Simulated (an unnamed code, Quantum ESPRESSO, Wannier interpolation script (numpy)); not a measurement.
## Spin Hall response of InRh

Wanted: a Wannier model of InRh with spin–orbit coupling and its spin Hall conductivity.

Method: PBE with U = 3 eV on Rh, plane waves, spinors with spin–orbit coupling; Wannier interpolation on the unnamed code's states.

Most raw output is cut from this account.

## Step 1: The starting structure

The structure is cubic, space group Pm-3m (No. 221). The conventional cell has a = 3.196 Å, b = 3.196 Å, c = 3.196 Å, α = 90.00°, β = 90.00°, γ = 90.00°. In has 8 Rh at 2.77 Å nearest. Nearest to Rh lie 8 In at 2.77 Å. Farther neighbours are not listed.

The cell is taken from the Crystallography Open Database. 

## Step 2: The state with spin–orbit coupling

Without spin–orbit coupling the spin Hall conductivity of a non-magnetic crystal vanishes, so the run uses two-component states. It also sets the energy scale for the windows of the Wannier step. A path through the zone is solved too, as a test for the model.

Input file input.yaml:

```yaml
crystal:
  lattice:
    - [3.196, 0.0, 0.0]
    - [0.0, 3.196, 0.0]
    - [0.0, 0.0, 3.196]
  atoms:
    - { symbol: In, position: [0.5, 0.5, 0.5] }
    - { symbol: Rh, position: [0.0, 0.0, 0.0] }
kpoints:
  mp_grid: { grid: [7, 7, 7] }
  band_path:
    path:
      - [0.0, 0.0, 0.0]
      - [0.0, 0.5, 0.0]
      - [0.5, 0.5, 0.0]
      - [0.0, 0.0, 0.0]
      - [0.5, 0.5, 0.5]
      - [0.0, 0.5, 0.0]
    npoints: 15
scf:
  occupations: { method: fermi_dirac, width: 0.05 }
  n_extra_bands: 16
  max_iter: 120
  convergence: { dr2_threshold: 1.0e-06 }
hamiltonian:
  xc: pbe
  hubbard: { sites: [{ species: Rh, l: d, u_eff: 3.0 }], double_counting: fll }
magnetization:
  noncollinear: true
  spin_orbit: true
output:
  write_bands: true
  eigenvalues: true
checkpoint:
  write: ck
```

The run is started by

```
$ dft run input.yaml --threads 2 --pin off --max-ram 6144MiB --backend cpu --events-out ev --progress --plain --runs-dir out
```

Elapsed: 11 s, on 2 threads of Arm Neoverse V2, shared host; peak memory 0.51 GiB; 21 s of CPU time.

Read from the output:

```
Fermi energy : 17.99 eV
```

The run, held to time reversal, converged; its Fermi energy lies at 17.99 eV on this program's zero.

## Step 3: Overlaps and projections

Hall sums need up to millions of k-points, far too many to solve directly. Wannier functions carry the Hamiltonian from a coarse mesh to any point. States in the frozen window are kept exactly on the mesh, and the wide outer window gives the s and p orbitals states to project on.

Trial orbitals: In 5s, In 5p, Rh 5s, Rh 5p and Rh 4d (26 spinor functions). The windows are counted from the Fermi energy of the run before: outer to 38.7 eV above it, frozen to 3.0 eV.

input.yaml, the sections that differ from step 2:

```yaml
kpoints:
  mp_grid: { grid: [7, 7, 7] }
checkpoint:
  read: ck
output:
  wannier:
    kmesh: [4, 4, 4]
    projections:
      - { species: In, l: s, shell: 5 }
      - { species: In, l: p, shell: 5 }
      - { species: Rh, l: s, shell: 5 }
      - { species: Rh, l: p, shell: 5 }
      - { species: Rh, l: d, shell: 4 }
    seedname: w
    disentanglement: { window: [7.6, 56.65], frozen_window: [7.6, 20.99] }
# crystal, scf, hamiltonian, magnetization: as in step 2
```

It took 16 s on 2 threads; peak memory 0.61 GiB; 31 s of CPU time.

The run warns that some states missed the solver's threshold; the test on the path below shows whether that reached the model.

The run wrote the overlaps, projections and energies for the next step.

## Step 4: Interpolation on dense meshes

Now the model is summed over the zone. Several meshes show the convergence; the finer ones use the symmetry of the state to skip equivalent points.

A script picks the subspace from the projections, lowers the spread by a short descent, and takes spin and orbital operators from the orthonormalised projections. Pairs of states closer than 0.02 eV are damped in the spin and orbital sums (the key broadening serves the optics alone). Meshes are rounded to multiples of the Wannier mesh, and the results are averaged over the point group, which imposes its zeros and equalities. The tops of the windows are set anew from the energies on the Wannier mesh. 

Input file berry.in:

```
seed = w
model = projections
fermi_energy = 17.99134
temperature = 100
threads = 2
electrons = 12
meshes = 32 32 32  64 64 64  100 100 100
reduce_mesh = true
outer_window = 7.6 55.44
frozen_window = 7.6 20.99
subspace_iterations = 15
spread_steps = 150
start = atomic
broadening = 0.2
bands_file = bands.tsv
path = 0 0 0  0 0.5 0  0.5 0.5 0  0 0 0  0.5 0.5 0.5  0 0.5 0
check_window = 1.5
```

The run is started by

```
$ python berry.py berry.in
```

Elapsed: 44 s, on 2 threads; peak memory 0.26 GiB; 85 s of CPU time.

The model misses the run's bands near the Fermi energy by more than 50 meV r.m.s. or 400 meV, so its sums are not taken as properties.

Read from the output:

| Item | Value |
| --- | --- |
| least singular value of the projections | 0.08733 |
| miss along the path near the Fermi energy, r.m.s. | 0.05318 eV |
| miss along the path near the Fermi energy, largest | 0.2386 eV |

## Step 5: A changed input

One choice of the model is changed to see whether the results hang on it: no averaging over the point group.

Changes to berry.in since step 4:

```diff
@@ -6,4 +6,3 @@
 electrons = 12
-meshes = 32 32 32  64 64 64  100 100 100
-reduce_mesh = true
+meshes = 32 32 32
 outer_window = 7.6 55.44
@@ -14,2 +13,4 @@
 broadening = 0.2
+symmetrise = false
+reduce_mesh = false
 bands_file = bands.tsv
```

The run is started by

```
$ python berry.py berry.in
```

Run time: 29 s. Hardware: 2 threads; peak memory 0.26 GiB.

Numbers from this step:

```
gauge-invariant spread                             : 22.74 Å²
miss along the path near the Fermi energy, r.m.s.  : 0.05318 eV
miss along the path near the Fermi energy, largest : 0.2386 eV
total spread                                       : 36.91 Å²
```

The miss along the path goes from 53 to 53 meV r.m.s. That is beyond the limits, so its sums don't count.

## Step 6: A changed input

One choice of the model is changed to see whether the results hang on it: a higher frozen window.

Input file berry.in:

```
seed = w
model = projections
fermi_energy = 17.99134
temperature = 100
threads = 2
electrons = 12
meshes = 32 32 32  64 64 64
reduce_mesh = true
outer_window = 7.6 55.44
subspace_iterations = 15
spread_steps = 150
start = atomic
broadening = 0.2
frozen_window = 7.6 23.99
bands_file = bands.tsv
path = 0 0 0  0 0.5 0  0.5 0.5 0  0 0 0  0.5 0.5 0.5  0 0.5 0
check_window = 1.5
```

The run is started by

```
$ python berry.py berry.in
```

Elapsed: 27 s, on 2 threads; peak memory 0.26 GiB.

Read from the output:

```yaml
gauge_invariant_spread: 23.77 Å²
miss_along_the_path_near_the_fermi_energy_r_m_s: 0.04708 eV
miss_along_the_path_near_the_fermi_energy_largest: 0.2681 eV
total_spread: 38.51 Å²
```

On the same mesh the spin Hall value goes from 179 to 171 (hbar/e) S/cm, a change of 4.7 %, so on this mesh it hardly hangs on this choice.

## Step 7: Outcome

* Hall conductivities: none obtained

**Reading.** No Hall value is taken from this chain: the model missed its limits, as told above.

[Logs and program files are shortened in this print: banners, set-up blocks, solver, clock and traceback lines can be left out without a mark of their own.]

[Logs are printed without paths, hosts, clocks, repeated set-up lines and the standing remarks that a program may print on its own settings, such as how far it seeks lower states.]

[Hosts, paths, dates, database ids (printed as entryN), source tags and the programs' standing remarks are cut or masked in the printed files.]

[Where a cell is said to come from a database of computed structures, the database is the Materials Project.]

[Lattice constants of own cells that a recipe calls measured were typed without a cited source.]

[This study's Quantum ESPRESSO runs used version 7.5.]
